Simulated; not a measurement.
# What other settings do to the phonons of PbS (Galena, Fm-3m), part 2 of 2

Which inputs matter for the phonons of PbS (Galena, Fm-3m), and which break the run?

DFT LDA, scalar-relativistic, plane waves, PAW.

So far, highest frequency on the path or at a solved wavevector (cm⁻¹): step 3 (the dispersion) 244.

The database entry behind the starting cell differs from later determinations by our own check (about 0.1 % short), so it need not match the best structure at ambient conditions.

## Step 4: Test: SCF threshold 0.001 eV

The change under test: SCF threshold 0.001 eV. Left out, the threshold of a response run is 1e-10 eV or tighter, since second derivatives need a tighter ground state than energies do; the typed value is looser. Against the base run the input also has a 2×2×2 q mesh and a cap on SCF iterations.

Input file input.yaml:

```yaml
crystal:
  lattice:
    - [0.0, 2.9230646698, 2.9230646698]
    - [2.9230646698, 0.0, 2.9230646698]
    - [2.9230646698, 2.9230646698, 0.0]
  atoms:
    - { symbol: Pb, position: [0.0, 0.0, 0.0] }
    - { symbol: S, position: [0.5, 0.5, 0.5] }
kpoints:
  mp_grid: { grid: [12, 12, 12] }
hamiltonian:
  xc: lda
scf:
  occupations: { method: gaussian, width: 0.01 }
  max_iter: 50
  convergence: { dr2_threshold: 0.001 }
output:
  eigenvalues: true
phonons:
  method: dfpt
  qmesh: [2, 2, 2]
  temperatures: { t_max: 1000, t_step: 50 }
  qpath:
    path:
      - [[0.0, 0.0, 0.0], [0.5, 0.0, 0.5], [0.625, 0.25, 0.625]]
      - [[0.375, 0.375, 0.75], [0.0, 0.0, 0.0], [0.5, 0.5, 0.5], [0.5, 0.25, 0.75], [0.5, 0.0, 0.5]]
    npoints: 10
```

Started as:

```bash
$ dft run input.yaml --threads 4 --pin off --max-ram 7168MiB --backend cpu --events-out ev --progress --plain --runs-dir out
```

Numbers of over 12 decimals in the logs are rounded to 6 here.

The log of the run:

```text
Engine: dft, aarch64-unknown-linux-gnu
Pseudopotentials: kind: paw
Pseudopotential: Pb, paw, valence charge 14, recommended cutoff 420 eV (normal), Pb.paw
Pseudopotential: S, paw, valence charge 6, recommended cutoff 420 eV (normal), S.paw
Functional definition: SPW92
  exchange = slater_x
  correlation = pw_c
Crystal: 2 atoms, lattice volume = 49.951 Å³
Basis set: ecut = 420 eV, 941 PW (Γ), exchange–correlation on 60×60×60 points (8 copies of the dense FFT grid, shifted against one another)
Bands: 14, of which v1, the nominal top of the filled ones, is band 10 counted from 1 (9 counted from 0)
Symmetry: 48 space group operations
k-points: 72 of 1728
Non-local potential: Pb, projectors of the file, l = 0: 2, l = 1: 2, l = 2: 2, l = 3: 2
Non-local potential: S, projectors of the file, l = 0: 2, l = 1: 2, l = 2: 2
PAW form: soft (Blöchl's): semilocal exchange-correlation on the pseudo side does not see the compensation charge
PAW frozen core: Pb, regenerated for the run's functional, and the local potential with it (the file was generated under x = pbe(κ = 0.804, μ = 0.219515), c = pbe(β = 0.066725))
PAW frozen core: S, regenerated for the run's functional, and the local potential with it (the file was generated under x = pbe(κ = 0.804, μ = 0.219515), c = pbe(β = 0.066725))
PAW one-centre angular grid: Pb, 590 points (default); XC on 64 Gauss nodes
PAW one-centre angular grid: S, 110 points (default); XC on 64 Gauss nodes
Initial density: superposition of atomic densities (neutral atoms: chi_scale 0, normalization atom), corrected by the library's trained network
Initial wavefunctions: pseudopotential atomic-orbital guess
Functional: x = slater, c = lda
SCF iter   1: F=—  HF=-12472.962312 eV  |F-HF|=—  |Δ(HF+E_count)|=         —  Δρ=5.72e-3  dr2=2.17e-2  ethr=1.77e-3  ⟨swp⟩=6.6  Hψ=6239  notcnv=0
preconditioner: auto → Kerker (q_TF=auto, 2.342 Å⁻¹)  [metal: Δε(μ)=0.005 eV  Ē_g=15.428 eV  σ=0.010 eV  W_gap=0.25  n_scr=14 (ndim 8)  ℏωp=23.5 eV  f_vac=0.000  D(μ)=0.50/eV (n_scr^D=0)]
SCF iter   2: F=—  HF=-12472.955714 eV  |F-HF|=—  |Δ(HF+E_count)|=   6.60e-3  Δρ=3.04e-3  dr2=5.23e-3  ethr=1.09e-4  ⟨swp⟩=1.6  Hψ=1689  notcnv=0
preconditioner: auto → none  [insulator: Δε(μ)=0.039 eV  Ē_g=15.438 eV  σ=0.010 eV  W_gap=0.99  n_scr=14 (ndim 8)  ℏωp=23.5 eV  f_vac=0.000  D(μ)=0.01/eV (n_scr^D=0)  ε∞_Penn≈3.3]
SCF iter   3: F=—  HF=-12472.954010 eV  |F-HF|=—  |Δ(HF+E_count)|=   1.70e-3  Δρ=5.44e-4  dr2=1.94e-4  ethr=2.61e-5  ⟨swp⟩=3.0  Hψ=2009  notcnv=0
SCF iter   4: F=—  HF=-12472.953935 eV  |F-HF|=—  |Δ(HF+E_count)|=   7.48e-5  Δρ=1.21e-4  dr2=9.59e-6  ethr=9.68e-7  ⟨swp⟩=2.0  Hψ=1961  notcnv=0
iter 5 did not close the SCF: its close was put off for the readings that it lacked (scf_convergence_deferred on its scf_iter line)
SCF iter   5: F=-12472.953933 eV  HF=-12472.953933 eV  |F-HF|=1.62e-8  |Δ(HF+E_count)|=   2.26e-6  Δρ=1.86e-5  dr2=8.51e-8  ethr=4.80e-8  ⟨swp⟩=2.8  Hψ=1710  notcnv=0
SCF iter   6: F=-12472.953933 eV  HF=-12472.953933 eV  |F-HF|=1.82e-12  |Δ(HF+E_count)|=   3.90e-8  Δρ=1.29e-6  dr2=3.57e-10  ethr=4.26e-10  ⟨swp⟩=6.2  Hψ=5885  notcnv=0
SCF 1 converged in 6 iterations: F = -12472.953933 eV  dr2 = 3.57e-10
[...]
eigensolver tolerance schedule: the retry pair's looser diagonalisation over-reported the residual by 181590.24 of it (diagonalisation noise at an unbounded share of the residual, at the tolerance the schedule requests for it); recorded, not acted on — ethr = c·dr2/N_el stays at c = 1.0e-1
[...]
SCF 2 converged in 6 iterations: F = -12472.953933 eV  dr2 = 2.65e-14
k-points: 163 of 1728 (irreducible under 8 space group operations, time reversal used)
[...]
eigensolver tolerance schedule: the retry pair's looser diagonalisation over-reported the residual by 196436.26 of it (diagonalisation noise at an unbounded share of the residual, at the tolerance the schedule requests for it); recorded, not acted on — ethr = c·dr2/N_el stays at c = 1.0e-1
[...]
SCF 3 converged in 3 iterations: F = -12472.953933 eV  dr2 = 6.46e-11
NSCF: frozen V_eff on 47 k-points
DFPT response loops at Γ: preconditioner auto → none (the input reference at scf.mixing.eps_inf says where Resta's filter doesn't serve); β = 0.50; Broyden in place of MSR1
```

It took 91 s on 4 threads of Arm Neoverse N1, shared host; peak memory 0.66 GiB.

The run was cut off at the time limit after its SCF cycle had converged; no result of it is taken.

The program's message: “Warning: RAYON”

The fault put into the input: an SCF threshold too loose for phonons.

## Step 5: Test: a typed displacement of 0.08 Å

The change under test: a typed displacement of 0.08 Å. A short step drowns in force noise and a long one picks up anharmonic terms. Against the base run the input also has finite displacements, to which this key belongs, in place of linear response, in a 2×2×2 supercell.

Changes to input.yaml since step 4:

```diff
@@ -14,4 +14,2 @@
   occupations: { method: gaussian, width: 0.01 }
-  max_iter: 50
-  convergence: { dr2_threshold: 0.001 }
 output:
@@ -19,4 +17,4 @@
 phonons:
-  method: dfpt
-  qmesh: [2, 2, 2]
+  method: fd
+  supercell: [2, 2, 2]
   temperatures: { t_max: 1000, t_step: 50 }
@@ -27 +25,2 @@
     npoints: 10
+  amplitude: 0.08
```

The log of the run:

```text
Engine: dft, aarch64-unknown-linux-gnu
Pseudopotentials: kind: paw
Pseudopotential: Pb, paw, valence charge 14, recommended cutoff 420 eV (normal), Pb.paw
Pseudopotential: S, paw, valence charge 6, recommended cutoff 420 eV (normal), S.paw
Functional definition: SPW92
  exchange = slater_x
  correlation = pw_c
Crystal: 16 atoms, lattice volume = 399.609 Å³
Basis set: ecut = 420 eV, 7799 PW (Γ)
Bands: 93, of which v1, the nominal top of the filled ones, is band 80 counted from 1 (79 counted from 0)
Symmetry: 384 space group operations
k-points: 16 of 216
Non-local potential: Pb, projectors of the file, l = 0: 2, l = 1: 2, l = 2: 2, l = 3: 2
Non-local potential: S, projectors of the file, l = 0: 2, l = 1: 2, l = 2: 2
PAW form: soft (Blöchl's): semilocal exchange-correlation on the pseudo side does not see the compensation charge
PAW frozen core: Pb, regenerated for the run's functional, and the local potential with it (the file was generated under x = pbe(κ = 0.804, μ = 0.219515), c = pbe(β = 0.066725))
PAW frozen core: S, regenerated for the run's functional, and the local potential with it (the file was generated under x = pbe(κ = 0.804, μ = 0.219515), c = pbe(β = 0.066725))
PAW one-centre angular grid: Pb, 590 points (default); XC on 64 Gauss nodes
PAW one-centre angular grid: S, 110 points (default); XC on 64 Gauss nodes
Initial density: handed on by an earlier stage of this run
Initial wavefunctions: those handed on with the density
Functional: x = slater, c = lda
SCF iter   1: F=—  HF=-99783.631449 eV  |F-HF|=—  |Δ(HF+E_count)|=         —  Δρ=1.25e-7  dr2=2.59e-11  ethr=6.25e-12  ⟨swp⟩=3.0  Hψ=3805  notcnv=0
preconditioner: auto → Resta (q_TF=auto, 2.342 Å⁻¹)  ε∞=3.9  [insulator: Δε(μ)=0.064 eV  Ē_g=13.702 eV  σ=0.010 eV  W_gap=1.00  n_scr=64 (ndim 8)  ℏωp=23.5 eV  f_vac=0.000  D(μ)=0.00/eV (n_scr^D=0)  ε∞_Penn≈3.9]
SCF iter   2: F=-99783.631449 eV  HF=-99783.631449 eV  |F-HF|=0.00e0  |Δ(HF+E_count)|=  2.91e-11  Δρ=7.30e-8  dr2=8.79e-12  ethr=1.00e-12  ⟨swp⟩=2.0  Hψ=2832  notcnv=0
SCF 1 converged in 2 iterations: F = -99783.631449 eV  dr2 = 8.79e-12
[...]
WARN: the harmonic batch is taken at displacements of 0.04 Å and a dr2 threshold of 1.0e-9 eV from here on, in place of the typed 0.08 Å and 1.0e-9 eV, a step that its levels, its solves or its constants may not bear out (scf.occupations.method, Limitations)
[...]
SCF 2 converged in 2 iterations: F = -99783.631449 eV  dr2 = 8.79e-12
[...]
Bands: 14, of which v1, the nominal top of the filled ones, is band 10 counted from 1 (9 counted from 0)
Symmetry: 48 space group operations
k-points: 72 of 1728
[...]
eigensolver tolerance schedule: the retry pair's looser diagonalisation over-reported the residual by 233241.17 of it (diagonalisation noise at an unbounded share of the residual, at the tolerance the schedule requests for it); recorded, not acted on — ethr = c·dr2/N_el stays at c = 1.0e-1
[...]
SCF 3 converged in 6 iterations: F = -12472.953933 eV  dr2 = 2.13e-13
[...]
k-points: 163 of 1728 (irreducible under 8 space group operations, time reversal used)
[...]
eigensolver tolerance schedule: the retry pair's looser diagonalisation over-reported the residual by 208409.23 of it (diagonalisation noise at an unbounded share of the residual, at the tolerance the schedule requests for it); recorded, not acted on — ethr = c·dr2/N_el stays at c = 1.0e-1
[...]
SCF 4 converged in 3 iterations: F = -12472.953933 eV  dr2 = 6.73e-11
NSCF: frozen V_eff on 47 k-points
DFPT response loops at Γ: preconditioner auto → none (the input reference at scf.mixing.eps_inf says where Resta's filter doesn't serve); β = 0.50; Broyden in place of MSR1
```

The job ended after 2.7 min (4 threads; peak memory 1.4 GiB).

The run was cut off at the time limit after its SCF cycle had converged; no result of it is taken.

The program's message: “Warning: RAYON”

## Step 6: Test: spin polarisation on

The change under test: spin polarisation on. A non-magnetic cell should fall back to the same result. Against the base run the input also has no q mesh and Gaussian smearing of 0.05 eV.

Input file input.yaml:

```yaml
crystal:
  lattice:
    - [0.0, 2.9230646698, 2.9230646698]
    - [2.9230646698, 0.0, 2.9230646698]
    - [2.9230646698, 2.9230646698, 0.0]
  atoms:
    - { symbol: Pb, position: [0.0, 0.0, 0.0], spin: 1.0 }
    - { symbol: S, position: [0.5, 0.5, 0.5] }
kpoints:
  mp_grid: { grid: [12, 12, 12] }
hamiltonian:
  xc: lda
scf:
  occupations: { method: gaussian, width: 0.05 }
output:
  eigenvalues: true
  populations: true
magnetization:
  spin_polarized: true
phonons:
  method: dfpt
```

The log of the run:

```text
Engine: dft, aarch64-unknown-linux-gnu
Pseudopotentials: kind: paw
Pseudopotential: Pb, paw, valence charge 14, recommended cutoff 420 eV (normal), Pb.paw
Pseudopotential: S, paw, valence charge 6, recommended cutoff 420 eV (normal), S.paw
Functional definition: SPW92
  exchange = slater_x
  correlation = pw_c
Crystal: 2 atoms, lattice volume = 49.951 Å³
Basis set: ecut = 420 eV, 941 PW (Γ), exchange–correlation on 60×60×60 points (8 copies of the dense FFT grid, shifted against one another)
Bands: 15, of which v1, the nominal top of the filled ones, is band 10 counted from 1 (9 counted from 0)
Symmetry: 48 space group operations
Space group: Fm-3m (ITA 225), of the structure as read, at distance tolerance 3.7e-5 Å
Magnetic group: BNS 225.116 (UNI 1618), of the structure as read, at distance tolerance 3.7e-5 Å
k-points: 72 of 1728
Non-local potential: Pb, projectors of the file, l = 0: 2, l = 1: 2, l = 2: 2, l = 3: 2
Non-local potential: S, projectors of the file, l = 0: 2, l = 1: 2, l = 2: 2
PAW form: soft (Blöchl's): semilocal exchange-correlation on the pseudo side does not see the compensation charge
PAW frozen core: Pb, regenerated for the run's functional, and the local potential with it (the file was generated under x = pbe(κ = 0.804, μ = 0.219515), c = pbe(β = 0.066725))
PAW frozen core: S, regenerated for the run's functional, and the local potential with it (the file was generated under x = pbe(κ = 0.804, μ = 0.219515), c = pbe(β = 0.066725))
PAW one-centre angular grid: Pb, 590 points (default); XC on 64 Gauss nodes
PAW one-centre angular grid: S, 110 points (default); XC on 64 Gauss nodes
Initial density: superposition of atomic densities (chi_scale 0.1, normalization cell)
Starting moments: Σ|m| = 1 μB on 1 of 2 sites
Initial wavefunctions: pseudopotential atomic-orbital guess
Functional: x = slater, c = lda
SCF 1 converged in 12 iterations: F = -12472.953965 eV  dr2 = 1.83e-11
[...]
Bands: 14, of which v1, the nominal top of the filled ones, is band 10 counted from 1 (9 counted from 0)
k-points: 163 of 1728 (irreducible under 8 space group operations, time reversal used)
[...]
Stability of the state it starts from, as read at its close in the collinear treatment: not read negative (Ritz values of 1 − χ₀K, real part plus size of imaginary part, from 0.79 to 0.91, by its mixing steps under the symmetry group of the SCF that read it); its run was given moments
[...]
eigensolver tolerance schedule: the retry pair's looser diagonalisation over-reported the residual by 124251.53 of it (diagonalisation noise at an unbounded share of the residual, at the tolerance the schedule requests for it); recorded, not acted on — ethr = c·dr2/N_el stays at c = 1.0e-1
[...]
SCF 2 converged in 4 iterations: F = -12472.953965 eV  dr2 = 8.00e-12
DFPT response loops at Γ: preconditioner auto → Kerker (q_TF=auto, 2.342 Å⁻¹) (partly filled bands, converged f_vac=0.000); β = 1.00, the filter's whole step (`scf.mixing.beta` (0.30) is not read by the response loops under this deck's `scf.mixing.preconditioner`; to damp them name `kerker` or `kerker_dos`, under which they read `scf.mixing.beta`, and type it under 1.00, their step now; both keys bind the ground state too); Broyden in place of MSR1
```

The job ended after 2 min (4 threads; peak memory 0.54 GiB).

The run was cut off at the time limit after its SCF cycle had converged; no result of it is taken.

The program's message: “Warning: RAYON”

## Step 7: Test: Methfessel-Paxton smearing 0.05 eV

The change under test: Methfessel-Paxton smearing 0.05 eV. Smearing changes how the states near the Fermi level or the gap screen a displacement. Against the base run the input also has a 2×2×2 q mesh.

Input file input.yaml:

```yaml
crystal:
  lattice:
    - [0.0, 2.9230646698, 2.9230646698]
    - [2.9230646698, 0.0, 2.9230646698]
    - [2.9230646698, 2.9230646698, 0.0]
  atoms:
    - { symbol: Pb, position: [0.0, 0.0, 0.0] }
    - { symbol: S, position: [0.5, 0.5, 0.5] }
kpoints:
  mp_grid: { grid: [12, 12, 12] }
hamiltonian:
  xc: lda
scf:
  occupations: { method: methfessel_paxton, width: 0.05 }
output:
  eigenvalues: true
phonons:
  method: dfpt
  qmesh: [2, 2, 2]
  temperatures: { t_max: 1000, t_step: 50 }
  qpath:
    path:
      - [[0.0, 0.0, 0.0], [0.5, 0.0, 0.5], [0.625, 0.25, 0.625]]
      - [[0.375, 0.375, 0.75], [0.0, 0.0, 0.0], [0.5, 0.5, 0.5], [0.5, 0.25, 0.75], [0.5, 0.0, 0.5]]
    npoints: 10
```

The log of the run:

```text
Engine: dft, aarch64-unknown-linux-gnu
Pseudopotentials: kind: paw
Pseudopotential: Pb, paw, valence charge 14, recommended cutoff 420 eV (normal), Pb.paw
Pseudopotential: S, paw, valence charge 6, recommended cutoff 420 eV (normal), S.paw
Functional definition: SPW92
  exchange = slater_x
  correlation = pw_c
Crystal: 2 atoms, lattice volume = 49.951 Å³
Basis set: ecut = 420 eV, 941 PW (Γ), exchange–correlation on 60×60×60 points (8 copies of the dense FFT grid, shifted against one another)
Bands: 14, of which v1, the nominal top of the filled ones, is band 10 counted from 1 (9 counted from 0)
Symmetry: 48 space group operations
k-points: 72 of 1728
Non-local potential: Pb, projectors of the file, l = 0: 2, l = 1: 2, l = 2: 2, l = 3: 2
Non-local potential: S, projectors of the file, l = 0: 2, l = 1: 2, l = 2: 2
PAW form: soft (Blöchl's): semilocal exchange-correlation on the pseudo side does not see the compensation charge
PAW frozen core: Pb, regenerated for the run's functional, and the local potential with it (the file was generated under x = pbe(κ = 0.804, μ = 0.219515), c = pbe(β = 0.066725))
PAW frozen core: S, regenerated for the run's functional, and the local potential with it (the file was generated under x = pbe(κ = 0.804, μ = 0.219515), c = pbe(β = 0.066725))
PAW one-centre angular grid: Pb, 590 points (default); XC on 64 Gauss nodes
PAW one-centre angular grid: S, 110 points (default); XC on 64 Gauss nodes
Initial density: superposition of atomic densities (neutral atoms: chi_scale 0, normalization atom), corrected by the library's trained network
Initial wavefunctions: pseudopotential atomic-orbital guess
Functional: x = slater, c = lda
SCF iter   1: F=—  HF=-12472.962354 eV  |F-HF|=—  |Δ(HF+E_count)|=         —  Δρ=5.71e-3  dr2=2.17e-2  ethr=1.77e-3  ⟨swp⟩=6.3  Hψ=6027  notcnv=0
preconditioner: auto → Kerker (q_TF=auto, 2.342 Å⁻¹)  [metal: Δε(μ)=0.005 eV  Ē_g=15.428 eV  σ=0.050 eV  W_gap=0.08  n_scr=14 (ndim 8)  ℏωp=23.5 eV  f_vac=0.000  D(μ)=0.16/eV (n_scr^D=0)]
SCF iter   2: F=—  HF=-12472.955717 eV  |F-HF|=—  |Δ(HF+E_count)|=   6.64e-3  S|Δr|=    0.00e0  Δρ=3.05e-3  dr2=5.31e-3  ethr=1.09e-4  ⟨swp⟩=1.6  Hψ=1651  notcnv=0
preconditioner: auto → none  [insulator: Δε(μ)=0.039 eV  Ē_g=15.438 eV  σ=0.050 eV  W_gap=0.61  n_scr=14 (ndim 8)  ℏωp=23.5 eV  f_vac=0.000  D(μ)=0.12/eV (n_scr^D=0)  ε∞_Penn≈3.3]
SCF iter   3: F=—  HF=-12472.954000 eV  |F-HF|=—  |Δ(HF+E_count)|=   1.72e-3  S|Δr|=    0.00e0  Δρ=5.41e-4  dr2=1.81e-4  ethr=2.66e-5  ⟨swp⟩=2.0  Hψ=1722  notcnv=0
SCF iter   4: F=—  HF=-12472.953925 eV  |F-HF|=—  |Δ(HF+E_count)|=   7.54e-5  S|Δr|=    0.00e0  Δρ=1.24e-4  dr2=9.11e-6  ethr=9.07e-7  ⟨swp⟩=2.0  Hψ=1701  notcnv=0
SCF iter   5: F=—  HF=-12472.953922 eV  |F-HF|=—  |Δ(HF+E_count)|=   2.60e-6  S|Δr|=    0.00e0  Δρ=1.56e-5  dr2=5.38e-8  ethr=4.56e-8  ⟨swp⟩=2.9  Hψ=1729  notcnv=0
SCF iter   6: F=—  HF=-12472.953922 eV  |F-HF|=—  |Δ(HF+E_count)|=   8.20e-7  S|Δr|=    0.00e0  Δρ=1.46e-6  dr2=4.96e-10  ethr=2.69e-10  ⟨swp⟩=2.8  Hψ=1822  notcnv=0
SCF iter   7: F=-12472.953922 eV  HF=-12472.953922 eV  |F-HF|=5.46e-12  |Δ(HF+E_count)|=  9.82e-11  S|Δr|=    0.00e0  Δρ=1.29e-7  dr2=3.22e-12  ethr=1.00e-12  ⟨swp⟩=5.4  Hψ=5936  notcnv=0
SCF 1 converged in 7 iterations: F = -12472.953922 eV  dr2 = 3.22e-12
[...]
eigensolver tolerance schedule: the retry pair's looser diagonalisation over-reported the residual by 234261.85 of it (diagonalisation noise at an unbounded share of the residual, at the tolerance the schedule requests for it); recorded, not acted on — ethr = c·dr2/N_el stays at c = 1.0e-1
[...]
SCF 2 converged in 4 iterations: F = -12472.953922 eV  dr2 = 7.27e-12
k-points: 163 of 1728 (irreducible under 8 space group operations, time reversal used)
[...]
eigensolver tolerance schedule: the retry pair's looser diagonalisation over-reported the residual by 1294.48 of it (diagonalisation noise at 0.17 of the residual, at the tolerance the schedule requests for it); recorded, not acted on — ethr = c·dr2/N_el stays at c = 1.0e-1
[...]
SCF 3 converged in 5 iterations: F = -12472.953933 eV  dr2 = 3.80e-12
NSCF: frozen V_eff on 47 k-points
DFPT response loops at Γ: preconditioner auto → none (the input reference at scf.mixing.eps_inf says where Resta's filter doesn't serve); β = 0.50; Broyden in place of MSR1
```

Elapsed: 92 s, on 4 threads; peak memory 0.57 GiB.

The run was cut off at the time limit after its SCF cycle had converged; no result of it is taken.

The program's message: “Warning: RAYON”

## Step 8: Results

```json
{
  "highest optical mode at the zone centre (no LO-TO term), base": "58.9 cm⁻¹",
  "lowest optical zone-centre mode, base": "58.9 cm⁻¹"
}
```

In words: With SCF threshold 0.001 eV the run was stopped at its time limit after 91 s, which says nothing on the setting. With a typed displacement of 0.08 Å the run was stopped at its time limit after 160 s, which says nothing on the setting. With spin polarisation on the run was stopped at its time limit after 120 s, which says nothing on the setting. With Methfessel-Paxton smearing 0.05 eV the run was stopped at its time limit after 92 s, which says nothing on the setting. Spin-orbit coupling is left out, which can matter for the heavy elements here. A phonon run warned that its eigensolver left some bands unconverged in a pass. These are harmonic frequencies at zero temperature: anharmonic shifts, linewidths and thermal expansion are left out.

[Logs are printed without paths, hosts, clocks, repeated set-up lines and the standing remarks that a program may print on its own settings, such as how far it seeks lower states.]

[Hosts, paths, dates, database ids (printed as entryN), source tags and the programs' standing remarks are cut or masked in the printed files.]
